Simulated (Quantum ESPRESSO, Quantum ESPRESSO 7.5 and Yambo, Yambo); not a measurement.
# CsI (Pm-3m): a self-consistent loop beyond G0W0, cycle by cycle

Wanted: G0W0 and self-consistent gaps of CsI (Pm-3m).

Program: Quantum ESPRESSO 7.5 and Yambo 5.3.0. Level of theory: PBE and many-body steps on it, plane waves. Results are calculated unless marked as measured.

## (1) Set-up

It takes space group Pm-3m (No. 221, cubic). Conventional cell: a = 4.567 Å, b = 4.567 Å, c = 4.567 Å, α = 90.00°, β = 90.00°, γ = 90.00°. Nearest to Cs lie 8 I at 3.95 Å. Nearest to I lie 8 Cs at 3.95 Å. Farther neighbours and most contacts between anions are not listed.

Coordinates:

```cif
data_structure
_symmetry_space_group_name_H-M 'P 1'
_symmetry_Int_Tables_number 1
_cell_length_a 4.5667
_cell_length_b 4.5667
_cell_length_c 4.5667
_cell_angle_alpha 90.000
_cell_angle_beta 90.000
_cell_angle_gamma 90.000
_cell_volume 95.24
loop_
_atom_site_label
_atom_site_type_symbol
_atom_site_fract_x
_atom_site_fract_y
_atom_site_fract_z
_atom_site_occupancy
Cs1 Cs 0.00000 0.00000 0.00000 1
I2 I 0.50000 0.50000 0.50000 1
```

The cell and positions come from the Crystallography Open Database and are kept as given unless a step says otherwise. Spin-orbit coupling is left out unless a step names it.

## (2) Empty states on the mesh, 4×4×4 mesh, 82 bands

This step: Quantum ESPRESSO 7.5; DFT, PBE, plane waves, norm-conserving pseudopotentials.

The sums over transitions need many empty states on a uniform mesh; this step solves for them.

File pw.in:

```
&control
  calculation = 'nscf'
  prefix = 'x'
  outdir = 'o'
  pseudo_dir = 'pseudo'
/
&system
  ibrav = 0
  nat = 2
  ntyp = 2
  ecutwfc = 76.0
  nbnd = 82
  force_symmorphic = .true.
/
&electrons
  conv_thr = 1e-9
  electron_maxstep = 80
  diago_full_acc = .true.
  diago_thr_init = 5e-6
/
ATOMIC_SPECIES
  Cs 132.91 Cs.upf
  I 126.9 I.upf
CELL_PARAMETERS angstrom
  4.5667000000 0.0000000000 0.0000000000
  0.0000000000 4.5667000000 0.0000000000
  0.0000000000 0.0000000000 4.5667000000
ATOMIC_POSITIONS crystal
  Cs 0.0000000000 0.0000000000 0.0000000000
  I 0.5000000000 0.5000000000 0.5000000000
K_POINTS automatic
  4 4 4 0 0 0
```

Launch:

```console
$ OMP_NUM_THREADS=1 mpirun -n 4 pw.x -nk 4 -in pw.in > pw.out
```

What it wrote:

```text
Program PWSCF v.7.5 starts

     This program is part of the open-source Quantum ESPRESSO suite
     for quantum simulation of materials; please cite
         "P. Giannozzi et al., J. Phys.:Condens. Matter 21 395502 (2009);
         "P. Giannozzi et al., J. Phys.:Condens. Matter 29 465901 (2017);
         "P. Giannozzi et al., J. Chem. Phys. 152 154105 (2020);
     in publications or presentations arising from this work. More details at

     Atomic positions and unit cell read from directory:
     o/x.save/

     Message from routine setup:
[...]
-169.0729-115.9302-115.9301-115.9301 -38.3354 -38.3354 -38.3275 -38.3273
[...]
34.5094  35.4869  35.4869  36.5929  36.8344  36.8981  36.8981  37.9139
    38.3749  38.5163  39.2153  39.4885  40.0051  40.0051  40.6672  40.6672
    41.1701  43.0004

          k = 0.0000 0.2500 0.2500 (  7179 PWs)   bands (ev):

     [... further k-points ...]

     highest occupied, lowest unoccupied level (ev):     4.5003    8.3877

     XML data file, pseudopotentials, collected wavefunctions

=------------------------------------------------------------------------------=
   JOB DONE.
=------------------------------------------------------------------------------=
```

It took 16 s on 4 MPI ranks of Arm Neoverse V2, shared host; peak memory 0.44 GiB.

This step gave:

| Property | Result |
| --- | --- |
| gap | 3.887 eV |
| k of the valence top | 0, -0.5, -0.5 |
| k of the conduction bottom | 0, 0, 0 |
| least direct gap | 3.973 eV |
| k points computed | 10 |
| lowest point of the top converged band, above the valence top | 36.76 eV |

On this mesh the gap is 3.887 eV.

The density comes from a self-consistent run that is not shown.

## (3) Conversion and set-up

This step: Yambo 5.3.0; conversion and set-up on PBE, plane waves, norm-conserving pseudopotentials.

The states are converted to the many-body program's format and the q mesh is built.

Launch:

```console
$ (cd o/x.save; p2y > p2y.log; mv SAVE ../..); yambo > setup.log
```

What it wrote:

```text
 Yambo, version 5.3.0

 [02] CORE Variables Setup
 =========================

  [02.01] Unit cells
  ==================

  Cell kind             :  CUB
  Atoms in the cell     :  Cs  I
  number of Cs atoms    :  1
  number of I  atoms    :  1

  List of atomic masses
  Mass of Cs    :  132.9100
  Mass of I     :  126.9000

  List of atomic coordinates    : [cc]
  Cs1       :  0.000000  0.000000  0.000000  order 1
  I1       :  4.314906  4.314906  4.314906  order 2

  Alat factors          :  8.629812  8.629812  8.629812 [a.u.]
  Direct lattice volume :  642.6937 [a.u.]
[...]
IBZ Q-points                                      :  10
 BZ  Q-points                                      :   64

 K/Q-points units:
 rlu = crystal or reduced units; cc = cartesian coordinates; iku = interal k-units

 Q [ 1]         [rlu]:  0.000000  0.000000  0.000000
 Q [ 2]         [rlu]:  0.000000  0.000000  0.250000
 Q [ 3]         [rlu]:  0.000000  0.000000 -0.500000
[...]
Q [ 8]         [rlu]:  0.250000  0.250000 -0.500000
 Q [ 9]         [rlu]:  0.250000 -0.500000 -0.500000
 Q [10]         [rlu]: -0.500000 -0.500000 -0.500000

  [03.01] X indexes
  =================

   [03.01.01] Sigma indexes
   ========================

 [06] Game Over & Game summary
```

## (4) G0W0

G0W0 replaces the xc potential by the self-energy, built once from these orbitals. Only a window of levels is corrected, while the sums run over the empty bands that the input names.

This step: G0W0 on PBE, plane waves, norm-conserving pseudopotentials.

File gw1.in:

```
HF_and_locXC
gw0
dyson
ppa
em1d
rim_cut
RandQpts= 1000000
RandGvec= 1 RL
EXXRLvcs= 76 Ry
VXCRLvcs= 304 Ry
Chimod= "HARTREE"
% BndsRnXp
 1 | 82 |
%
NGsBlkXp= 6.5 Ry
% LongDrXp
 1 | 1 | 1 |
%
% GbndRnge
 1 | 82 |
%
DysSolver= "n"
ExtendOut
PPAPntXp= 27.21138 eV
% QPkrange
 1 | 10 | 11 | 21 |
%
```

Launch:

```console
$ OMP_NUM_THREADS=1 mpirun -n 4 yambo -F gw1.in -J gw1 -C gw1 > gw1.log
```

What it wrote:

```text
 Yambo, version 5.3.0

 [02] CORE Variables Setup
 =========================

  [... cell, symmetries and grids as in the set-up ...]

  [02.05] Energies & Occupations
  ==============================

  [X] === General ===
  [X] Electronic Temperature                        :  0.000000  0.000000 [eV K]
  [X] Bosonic    Temperature                        :  0.000000  0.000000 [eV K]
  [X] Finite Temperature mode                       : no
  [X] El. density                                   :  0.35700E+24 [cm-3]
  [X] Fermi Level                                   :  4.500338 [eV]

  [X] === Gaps and Widths ===
  [X] Conduction Band Min                           :  3.887360 [eV]
  [X] Valence Band Max                              :  0.000000 [eV]
  [X] Filled Bands                                  :  17
  [X] Empty Bands                                   :   18   82
  [X] Direct Gap                                    :  3.972814 [eV]
  [X] Direct Gap localized at k                     :  1
  [X] Indirect Gap                                  :  3.887360 [eV]
  [X] Indirect Gap between kpts                     :   6   1
  [X] Last valence band width                       :  1.295029 [eV]
  [X] 1st conduction band width                     :  3.311567 [eV]

 [03] Transferred momenta grid and indexing
 ==========================================

 IBZ Q-points                                      :  10
 BZ  Q-points                                      :   64

 K/Q-points units:
 rlu = crystal or reduced units; cc = cartesian coordinates; iku = interal k-units

 Q [ 1]         [rlu]:  0.000000  0.000000  0.000000
 Q [ 2]         [rlu]:  0.000000  0.000000  0.250000
 Q [ 3]         [rlu]:  0.000000  0.000000 -0.500000
 Q [ 4]         [rlu]:  0.000000  0.250000  0.250000
 Q [ 5]         [rlu]:  0.000000  0.250000 -0.500000
 Q [ 6]         [rlu]:  0.000000 -0.500000 -0.500000
 Q [ 7]         [rlu]:  0.250000  0.250000  0.250000
 Q [ 8]         [rlu]:  0.250000  0.250000 -0.500000
 Q [ 9]         [rlu]:  0.250000 -0.500000 -0.500000
 Q [10]         [rlu]: -0.500000 -0.500000 -0.500000

 [04] Coloumb potential Random Integration (RIM)
 ===============================================

  [04.01] RIM initialization
  ==========================

  * Diagonal components only detected *

  8 x (sBL volume)        :  0.048244 [a.u.]
  sBZ random points       :  1000000
  Points outside the sBZ  :   7992674
  RL volume               :  0.385954 [a.u.]
  Integrated volume       :  0.386308 [a.u.]

  [04.02] RIM integrals
  =====================

  Gamma point sphere radius             :  0.066034 [a.u.]
  Points outside the sphere             :   799758
  [Int_sBZ(q=0) 1/q^2]*(Vol_sBZ)^(-1/3) =:  7.677921
                                 should be <:  7.795600

  Summary of Coulomb integrals for non-metallic bands |Q|[au] RIM/Bare

  Q [1] 0.100000E-4 0.984904 * Q [2] 0.182020 1.050352
  Q [4] 0.257415 1.048056 * Q [7] 0.315267 1.034451
  Q [3] 0.364040 1.019613 * Q [5] 0.407009 1.017752
  Q [8] 0.445856 1.015471 * Q [6] 0.514830 1.012155
  Q [9] 0.546059 1.010963 * Q [10] 0.630535 1.008585

 [05] Dipoles
 ============

  [05.01] Setup: observables and procedures
  =========================================

  [WARNING] [x,Vnl] slows the Dipoles computation. To neglect it rename the ns.kb_pp file

 [06] Dynamic Dielectric Matrix (PPA)
 ====================================

 [WR./gw1//ndb.pp]---------------------------------------------------------------
  Brillouin Zone Q/K grids (IBZ/BZ)                :   10   64   10   64
  RL vectors                                       :   8829 [WF]
  Coulomb cutoff potential                         : none
  Electronic Temperature                           :  0.000000 [K]
  Bosonic    Temperature                           :  0.000000 [K]
  PPA    diel. fun.  energies                      : Perdew, Burke & Ernzerhof(X)+Perdew, Burke & Ernzerhof(C)
  wavefunctions                                    : Perdew, Burke & Ernzerhof(X)+Perdew, Burke & Ernzerhof(C)
[...]
X e/h energy range                               : -1.000000 -1.000000 [eV]
  X Time ordering                                  : R
  X Hxc Kernel                                     : HARTREE
  X Drude frequency                                :  0.000000  0.000000
  X poles                                          :  100.0000 [o/o]
  RL vectors in the sum                            :   8829
  [r,Vnl] included                                 : yes
  Field direction                                  :  0.577350E-5  0.577350E-5  0.577350E-5
  BZ energy Double Grid                            : no
  BZ energy DbGd points                            : 0
  BZ Q point size factor                           : -1.000000
  X Optical Averaged directions                    : none

 [07] Local Exchange-Correlation + Non-Local Fock
 ================================================

 [VXC] Plane waves :   57555
 [EXS] Plane waves :   7153

 QP @ state[ 1 ] K range:   1  10
 QP @ state[ 1 ] b range:  11  21

 [xc] Functional : Perdew, Burke & Ernzerhof(X)+Perdew, Burke & Ernzerhof(C)
 [xc] LIBXC used to calculate xc functional
  PP Number of Atomic Species                      :  2
  NLCC RL compoments                               :   57555
  PP Number of Atomic Species                      :  2
  NLCC RL compoments                               :   57555

 [xc] E_xc :  -25.08192 [Ha]
      E_xc :  -50.16385 [Ry]

  Local XC kind (lXC) : Perdew, Burke & Ernzerhof(X)+Perdew, Burke & Ernzerhof(C)
  Non-Local XC kind (nlXC) : Hartree-Fock

  Corrections @ K [1] :  [eV]
 <11|nlXC|11> = -22.32792 -0.23631E-16 <11|lXC|11> = -15.34675 -0.18882E-15
 <12|nlXC|12> = -17.36316 -0.10462E-16 <12|lXC|12> = -12.98571 -0.23602E-15
 <13|nlXC|13> = -17.36313 -0.70705E-17 <13|lXC|13> = -12.98571  0.37604E-21
 <14|nlXC|14> = -17.36311  0.42938E-17 <14|lXC|14> = -12.98571 -0.94408E-16
 <15|nlXC|15> = -16.09351  0.77345E-17 <15|lXC|15> = -13.12568 -0.47053E-23
 <16|nlXC|16> = -16.09340 -0.79857E-17 <16|lXC|16> = -13.12568 -0.53942E-25
[...]
Corrections @ K [2] :  [eV]
[...]
Corrections @ K [3] :  [eV]
[...]
Corrections @ K [4] :  [eV]
[...]
Corrections @ K [5] :  [eV]
[...]
[... 4 further k-points ...]
  Corrections @ K [10] :  [eV]
[...]
<19|nlXC|19> = -3.727639 -0.32567E-18 <19|lXC|19> = -7.816014 -0.49048E-16
 <20|nlXC|20> = -3.727745 -0.16742E-17 <20|lXC|20> = -7.816014 -0.10031E-15
 <21|nlXC|21> = -5.721349  0.10256E-17 <21|lXC|21> = -10.54650  0.35403E-16

  [07.01] Hartree-Fock occupations report
  =======================================

  [Hartree-Fock] === General ===
  [Hartree-Fock] Electronic Temperature             :  0.000000  0.000000 [eV K]
  [Hartree-Fock] Bosonic    Temperature             :  0.000000  0.000000 [eV K]
  [Hartree-Fock] Finite Temperature mode            : no
  [Hartree-Fock] El. density                        :  0.35700E+24 [cm-3]
  [Hartree-Fock] Fermi Level                        :  4.500338 [eV]

  [Hartree-Fock] === Gaps and Widths ===
  [Hartree-Fock] Conduction Band Min                :  7.558618 [eV]
  [Hartree-Fock] Valence Band Max                   : -2.944765 [eV]
  [Hartree-Fock] Filled Bands                       :  17
  [Hartree-Fock] Empty Bands                        :   18   82
  [Hartree-Fock] Direct Gap                         :  10.61178 [eV]
  [Hartree-Fock] Direct Gap localized at k          :  1
  [Hartree-Fock] Indirect Gap                       :  10.50338 [eV]
  [Hartree-Fock] Indirect Gap between kpts          :   6   1
  [Hartree-Fock] Last valence band width            :  1.779980 [eV]
  [Hartree-Fock] 1st conduction band width          :  3.728635 [eV]

 [08] Dyson equation: Newton solver
 ==================================

  [08.01] G0W0 (W PPA)
  ====================

  [  GW  ] Bands range     :    1   82
  [GW/PPA] G damping       :  0.100000 [eV]

  QP @ state[ 1 ] K range:   1  10
  QP @ state[ 1 ] b range:  11  21

   Sc/G bands                                       :    1   82
   Sc/G damping                                     :  0.100000 ev
   Sc bands terminator                              : no
   Sx RL components                                 :   7153

   QP @ state[ 1 ] K range                          :   1  10
   QP @ state[ 1 ] b range                          :  11  21
   GF energies kind                                 : Perdew, Burke & Ernzerhof(X)+Perdew, Burke & Ernzerhof(C)
   GF WF`s kind                                     : Perdew, Burke & Ernzerhof(X)+Perdew, Burke & Ernzerhof(C)
   Xs energies kind                                 : Perdew, Burke & Ernzerhof(X)+Perdew, Burke & Ernzerhof(C)
   Xs WF`s kind                                     : Perdew, Burke & Ernzerhof(X)+Perdew, Burke & Ernzerhof(C)

 [11] Game Over & Game summary
```

Numbers from this step:

| Quantity | Value |
| --- | --- |
| G0W0 gap on the mesh | 5.520 eV |
| starting gap on the mesh | 3.887 eV |
| k of the valence top | 0, -0.5, -0.5 |
| k of the conduction bottom | 0, 0, 0 |
| least direct G0W0 gap on the computed points | 5.622 eV |
| Z at the valence top | 0.8214 |
| Z at the conduction bottom | 0.8581 |

The gap on the mesh goes from 3.89 eV to 5.52 eV, a correction of +1.63 eV.

## (5) evGW0, cycle 1

This step: evGW0 on PBE, plane waves, norm-conserving pseudopotentials.

gw2.in, as its differences from gw1.in of step 4:

```diff
@@ -27 +27,2 @@
 %
+GfnQPdb= "E < ./gw1/ndb.QP"
```

Launch:

```console
$ OMP_NUM_THREADS=1 mpirun -n 4 yambo -F gw2.in -J gw2,gw1_W -C gw2 > gw2.log
```

What it wrote:

```text
 Yambo, version 5.3.0

 [02] CORE Variables Setup
 =========================

  [... cell, symmetries and grids as in the set-up ...]

  [02.05] Energies & Occupations
  ==============================

  [X] === General ===
  [X] Electronic Temperature                        :  0.000000  0.000000 [eV K]
  [X] Bosonic    Temperature                        :  0.000000  0.000000 [eV K]
  [X] Finite Temperature mode                       : no
  [X] El. density                                   :  0.35700E+24 [cm-3]
  [X] Fermi Level                                   :  4.500338 [eV]

  [X] === Gaps and Widths ===
  [X] Conduction Band Min                           :  3.887360 [eV]
  [X] Valence Band Max                              :  0.000000 [eV]
  [X] Filled Bands                                  :  17
  [X] Empty Bands                                   :   18   82
  [X] Direct Gap                                    :  3.972814 [eV]
  [X] Direct Gap localized at k                     :  1
  [X] Indirect Gap                                  :  3.887360 [eV]
  [X] Indirect Gap between kpts                     :   6   1
  [X] Last valence band width                       :  1.295029 [eV]
  [X] 1st conduction band width                     :  3.311567 [eV]

 [03] Transferred momenta grid and indexing
 ==========================================

 IBZ Q-points                                      :  10
 BZ  Q-points                                      :   64

 K/Q-points units:
 rlu = crystal or reduced units; cc = cartesian coordinates; iku = interal k-units

 Q [ 1]         [rlu]:  0.000000  0.000000  0.000000
 Q [ 2]         [rlu]:  0.000000  0.000000  0.250000
 Q [ 3]         [rlu]:  0.000000  0.000000 -0.500000
[...]
[G+QP] Direct Gap localized at k                  :  1
  [G+QP] Indirect Gap                               :  5.519821 [eV]
  [G+QP] Indirect Gap between kpts                  :   6   1
  [G+QP] Last valence band width                    :  1.573750 [eV]
  [G+QP] 1st conduction band width                  :  3.527288 [eV]

  [coarse-grid] Minimum Bare Gap        [ev]:  3.887360
  [coarse-grid] Minimum Gap Correction  [ev]:  1.632460

  Eqp @ K [ 1]
  -167.0496 -116.0150 -116.0150 -116.0150  -41.4800  -41.4800  -41.4800  -41.4668
  -41.46683 -19.93286  -9.83543  -7.71529  -7.71501  -7.71523  -0.10184  -0.10177
   -0.10195   5.51982   5.90167   5.90162  10.09967   9.95668   9.95668  12.76956
[...]
Eqp @ K [ 2]
[...]
Eqp @ K [ 3]
[...]
Eqp @ K [ 8]
[...]
Eqp @ K [ 9]
[...]
12.26895  13.31606  15.19428  16.37426  16.37426  16.37426  16.89915  16.89915
   17.39916  17.39916  17.39916  17.60461  17.60461  17.60461  20.68287  20.68287

 [07] Dipoles
 ============

  [07.01] Setup: observables and procedures
  =========================================

 [08] Dynamic Dielectric Matrix (PPA)
 ====================================

   Sc/G bands                                       :    1   82
   Sc/G damping                                     :  0.100000 ev
   Sc bands terminator                              : no
   Sx RL components                                 :   7153

   QP @ state[ 1 ] K range                          :   1  10
   QP @ state[ 1 ] b range                          :  11  21
   GF energies kind                                 : Perdew, Burke & Ernzerhof(X)+Perdew, Burke & Ernzerhof(C)+ E < ./gw1/ndb.QP + @E Fit
   GF WF`s kind                                     : Perdew, Burke & Ernzerhof(X)+Perdew, Burke & Ernzerhof(C)
   Xs energies kind                                 : Perdew, Burke & Ernzerhof(X)+Perdew, Burke & Ernzerhof(C)
   Xs WF`s kind                                     : Perdew, Burke & Ernzerhof(X)+Perdew, Burke & Ernzerhof(C)

 [13] Game Over & Game summary
```

This step gave:

- quasiparticle gap on the mesh: 5.680 eV
- gap of the density functional on the mesh: 3.887 eV
- k of the valence top: 0, -0.5, -0.5
- k of the conduction bottom: 0, 0, 0
- least direct quasiparticle gap on the computed points: 5.784 eV
- Z at the valence top: 0.8265
- Z at the conduction bottom: 0.8759

Against G0W0 in Yambo (4×4×4 mesh, 82 bands, screening to 88.4 eV, Godby-Needs plasmon pole), the gap moves by +0.160 eV.

The program's own table gives 5.883 eV, which is too large where the input levels are shifted: this version takes Σc at the unshifted level E₀, yet steps from the shifted one. The value above is the Newton step from E₀, E₀ + Z(Σc + Σx − Vxc), rebuilt from the printed columns.

(Continued in part 2 of 2.)

[Paths, hosts, dates, memory and timing lines, banners, echoed tables and standing remarks are left out of the program output.]

[Logs are printed without paths, hosts, clocks, repeated set-up lines and the standing remarks that a program may print on its own settings, such as how far it seeks lower states.]

[Runs of the session that timed out or met a known fault of the program may be left out.]

[Hosts, paths, dates, database ids (printed as entryN), source tags and the programs' standing remarks are cut or masked in the printed files.]
